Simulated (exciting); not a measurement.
## O K-edge absorption of Sr2HfO4, all-electron BSE

Aim: the O K absorption edge of Sr2HfO4 with the electron–hole interaction treated explicitly, and what each term of the kernel does.

Method: X-ray absorption, core-level Bethe-Salpeter equation, exchange and statically screened direct term, Tamm-Dancoff, all-electron LAPW+lo LDA, in exciting sodium.

### Step 1. The starting structure

The structure is tetragonal, space group I4/mmm (No. 139). The conventional cell has a = 4.079 Å, b = 4.079 Å, c = 12.746 Å, α = 90.00°, β = 90.00°, γ = 90.00°. Nearest to Hf lie 6 O at 2.04 to 2.09 Å. Nearest to Sr lie 9 O at 2.41 to 2.89 Å. Nearest to O lie 1 Hf at 2.09 Å and 5 Sr at 2.41 to 2.89 Å. O has 2 Hf at 2.04 Å and 4 Sr at 2.77 Å nearest. Farther neighbours and most contacts between anions are not listed.

Coordinates:

```cif
data_structure
_symmetry_space_group_name_H-M 'I4/mmm'
_symmetry_Int_Tables_number 139
_cell_length_a 4.0785
_cell_length_b 4.0785
_cell_length_c 12.7458
_cell_angle_alpha 90.000
_cell_angle_beta 90.000
_cell_angle_gamma 90.000
_cell_volume 212.02
loop_
_atom_site_label
_atom_site_type_symbol
_atom_site_symmetry_multiplicity
_atom_site_Wyckoff_symbol
_atom_site_fract_x
_atom_site_fract_y
_atom_site_fract_z
_atom_site_occupancy
Hf1 Hf 2 a 0.00000 0.00000 0.00000 1
Sr1 Sr 4 e 0.00000 0.00000 0.35268 1
O1 O 4 e 0.00000 0.00000 0.16370 1
O2 O 4 c 0.50000 0.00000 0.00000 1
```

Differences between curves are given as r.m.s. difference over r.m.s. height.

### Step 2. Ground state

The species files are the program's own, with muffin-tin radii set in the input.

The input, input.xml:

```
<input>
  <title>Sr2HfO4</title>
  <structure speciespath="." autormt="false" epslat="1.0e-5">
    <crystal>
      <basevect>-3.8536678973 3.8536678973 12.0430553840</basevect>
      <basevect>3.8536678973 -3.8536678973 12.0430553840</basevect>
      <basevect>3.8536678973 3.8536678973 -12.0430553840</basevect>
    </crystal>
    <species speciesfile="Hf.xml" rmt="2.167">
      <atom coord="0.0000000000 0.0000000000 0.0000000000"/>
    </species>
    <species speciesfile="Sr.xml" rmt="2.384">
      <atom coord="0.3526754700 0.3526754700 0.0000000000"/>
      <atom coord="0.6473245300 0.6473245300 0.0000000000"/>
    </species>
    <species speciesfile="O.xml" rmt="1.571">
      <atom coord="0.1636993100 0.1636993100 0.0000000000"/>
      <atom coord="0.8363006900 0.8363006900 0.0000000000"/>
      <atom coord="0.0000000000 0.5000000000 0.5000000000"/>
      <atom coord="0.5000000000 0.0000000000 0.5000000000"/>
    </species>
  </structure>
  <groundstate do="fromscratch" xctype="LDA_PW" ngridk="3 3 5" rgkmax="6.5" gmaxvr="14" nempty="8" swidth="0.001" maxscl="100" epsengy="1e-5"/>
</input>
```

The run is started by

```
$ OMP_NUM_THREADS=1 mpirun -n 4 exciting
```

What it wrote:

```text
EXCITING SODIUM started
********************************************************************************
* Ground-state run starting from atomic densities                              *
********************************************************************************
+ Starting initialization                                                      +
 Lattice vectors (cartesian) :
     -3.8536678973      3.8536678973     12.0430553840
      3.8536678973     -3.8536678973     12.0430553840
      3.8536678973      3.8536678973    -12.0430553840
 Reciprocal lattice vectors (cartesian) :
     -0.0000000000      0.8152214299      0.2608634232
      0.8152214299     -0.0000000000      0.2608634232
      0.8152214299      0.8152214299      0.0000000000
 Unit cell volume                           :     715.3939206630
 Brillouin zone volume                      :       0.3467323474
 Species :    1 (Hf)
     parameters loaded from                 :    Hf.xml
     name                                   :    hafnium
     nuclear charge                         :     -72.00000000
     electronic charge                      :      72.00000000
     atomic mass                            :  325367.36570000
     muffin-tin radius                      :       2.16700000
     # of radial points in muffin-tin       :     600
     atomic positions (lattice) :
       1 :   0.00000000  0.00000000  0.00000000
 Species :    2 (Sr)
     parameters loaded from                 :    Sr.xml
     name                                   :    strontium
     nuclear charge                         :     -38.00000000
     electronic charge                      :      38.00000000
     atomic mass                            :  159721.48900000
     muffin-tin radius                      :       2.38400000
     # of radial points in muffin-tin       :     400
     atomic positions (lattice) :
       1 :   0.35267547  0.35267547  0.00000000
       2 :   0.64732453  0.64732453  0.00000000
 Species :    3 (O)
     parameters loaded from                 :    O.xml
     name                                   :    oxygen
     nuclear charge                         :      -8.00000000
     electronic charge                      :       8.00000000
     atomic mass                            :   29165.12203000
     muffin-tin radius                      :       1.57100000
     # of radial points in muffin-tin       :     250
     atomic positions (lattice) :
       1 :   0.16369931  0.16369931  0.00000000
       2 :   0.83630069  0.83630069  0.00000000
       3 :   0.00000000  0.50000000  0.50000000
       4 :   0.50000000  0.00000000  0.50000000
 Total number of atoms per unit cell        :       7
 Spin treatment                             :    spin-unpolarised
 Number of Bravais lattice symmetries       :      16
 Number of crystal symmetries               :      16
 k-point grid                               :       3    3    5
 Total number of k-points                   :      16
 k-point set is reduced with crystal symmetries
 R^MT_min * |G+k|_max (rgkmax)              :       6.50000000
 Species with R^MT_min                      :       3 (O)
 Maximum |G+k| for APW functions            :       4.13749204
 Maximum |G| for potential and density      :      14.00000000
 G-vector grid sizes                        :      60    60    60
 Total number of G-vectors                  :   33205
 Maximum angular momentum used for
     APW functions                          :       8
     computing H and O matrix elements      :       8
     potential and density                  :       8
     inner part of muffin-tin               :       2
 Total nuclear charge                       :    -180.00000000
 Total electronic charge                    :     180.00000000
 Total core charge                          :     110.00000000
 Total valence charge                       :      70.00000000
 Number of empty states                     :       8
 Total number of valence states             :      44
 Maximum Hamiltonian size                   :     926
 Maximum number of plane-waves              :     867
 Total number of local-orbitals             :      59
 Exchange-correlation type                  :       3
     Perdew-Wang, Phys. Rev. B 45, 13244 (1992)
 Smearing scheme                            :    Gaussian
 Smearing width                             :       0.00100000
 Using multisecant Broyden potential mixing
+ Ending initialization                                                        +
********************************************************************************
* Groundstate module started                                                   *
********************************************************************************
 Output level for this task is set to normal
+ Self-consistent loop started                                                 +
 Density and potential initialised from atomic data
+ SCF iteration number :    1                                                  +
 Total energy                               :    -21727.69805485
 _______________________________________________________________
 Fermi energy                               :         0.19471450
 Kinetic energy                             :     23726.48574257
 Coulomb energy                             :    -44916.83603242
 Exchange energy                            :      -520.65559076
 Correlation energy                         :       -16.69217425
 DOS at Fermi energy (states/Ha/cell)       :         0.00000000
 Electron charges :
     core                                   :       110.00000000
     core leakage                           :         0.00026487
     valence                                :        70.00000000
     interstitial                           :        10.06695100
     charge in muffin-tin spheres :
                  atom     1    Hf          :        68.43270884
                  atom     2    Sr          :        35.47948504
                  atom     3    Sr          :        35.47948504
                  atom     4     O          :         7.62004402
                  atom     5     O          :         7.62004402
                  atom     6     O          :         7.65064102
                  atom     7     O          :         7.65064102
     total charge in muffin-tins            :       169.93304900
     total charge                           :       180.00000000
 Estimated fundamental gap                  :         0.24162224
        valence-band maximum at    8      0.3333  0.3333  0.2000
     conduction-band minimum at    1      0.0000  0.0000  0.0000
[... further iterations ...]
| Convergence targets achieved. Performing final SCF iteration                 +
 Total energy                               :    -21740.97204111
 _______________________________________________________________
 Fermi energy                               :         0.25961466
 Kinetic energy                             :     23713.16983905
 Coulomb energy                             :    -44917.73992298
 Exchange energy                            :      -519.75539608
 Correlation energy                         :       -16.64656110
 DOS at Fermi energy (states/Ha/cell)       :         0.00000000
 Electron charges :
     core                                   :       110.00000000
     core leakage                           :         0.00025944
     valence                                :        70.00000000
     interstitial                           :        11.59340504
     charge in muffin-tin spheres :
                  atom     1    Hf          :        68.86668479
                  atom     2    Sr          :        35.64366587
                  atom     3    Sr          :        35.64366587
                  atom     4     O          :         7.01170775
                  atom     5     O          :         7.01170775
                  atom     6     O          :         7.11458146
                  atom     7     O          :         7.11458146
     total charge in muffin-tins            :       168.40659496
     total charge                           :       180.00000000
 Estimated fundamental gap                  :         0.13461579
        valence-band maximum at    1      0.0000  0.0000  0.0000
     conduction-band minimum at    1      0.0000  0.0000  0.0000
+ Self-consistent loop stopped                                                 +
 STATE.OUT is written
********************************************************************************
* Groundstate module stopped                                                   *
********************************************************************************
 Total time spent (seconds)                 :       212.17
- CAUTION! Warnings have been written in file WARNING.OUT !                    -
| EXCITING SODIUM stopped                                                      =
```

Wall time 3.6 min (4 MPI ranks of Intel Xeon at 2.70GHz, shared host).

The warnings file holds hints only, no warning.

The mesh shows a gap of 3.66 eV. Core levels (Dirac, from the valence top):

```csv
atom,level,energy (eV)
O,1s1/2,-499.4
```

### Step 3. A richer basis for the empty states

Each species file gets more local orbitals, built from u and its energy derivative at 0.15 Ha and u at 0.9 Ha.

input.xml is that of step 2.

The input, SPECIES.xml, added lines:

```
<lo l="L">  <!-- L = 0, 1, 2, and 3 from Cs on -->
  <wf matchingOrder="0" trialEnergy="0.1500" searchE="false"/>
  <wf matchingOrder="1" trialEnergy="0.1500" searchE="false"/>
  <wf matchingOrder="0" trialEnergy="0.9000" searchE="false"/>
</lo>
```

The run is started by

```
$ OMP_NUM_THREADS=1 mpirun -n 4 exciting
```

What it wrote:

```text
EXCITING SODIUM started
********************************************************************************
* Ground-state run starting from atomic densities                              *
********************************************************************************
+ Starting initialization                                                      +
[... lattice and species ...]
 Spin treatment                             :    spin-unpolarised
 Number of Bravais lattice symmetries       :      16
[...]
+ Self-consistent loop stopped                                                 +
 STATE.OUT is written
********************************************************************************
* Groundstate module stopped                                                   *
********************************************************************************
 Total time spent (seconds)                 :       231.24
- CAUTION! Warnings have been written in file WARNING.OUT !                    -
| EXCITING SODIUM stopped                                                      =
[key lines of the parts left out:]
Total energy                               :    -21740.97353140
Fermi energy                               :         0.25979775
```

It took 3.9 min on 4 MPI ranks.

Against the first ground state the total energy moves by -6 meV an atom and the gap by 0.00 eV.

(Continued in part 2 of 3.)

[Banner, clock and machine lines of the logs are left out without a mark of their own.]

[Logs are printed without paths, hosts, clocks, repeated set-up lines and the standing remarks that a program may print on its own settings, such as how far it seeks lower states.]

[Hosts, paths, dates, database ids (printed as entryN), source tags and the programs' standing remarks are cut or masked in the printed files.]
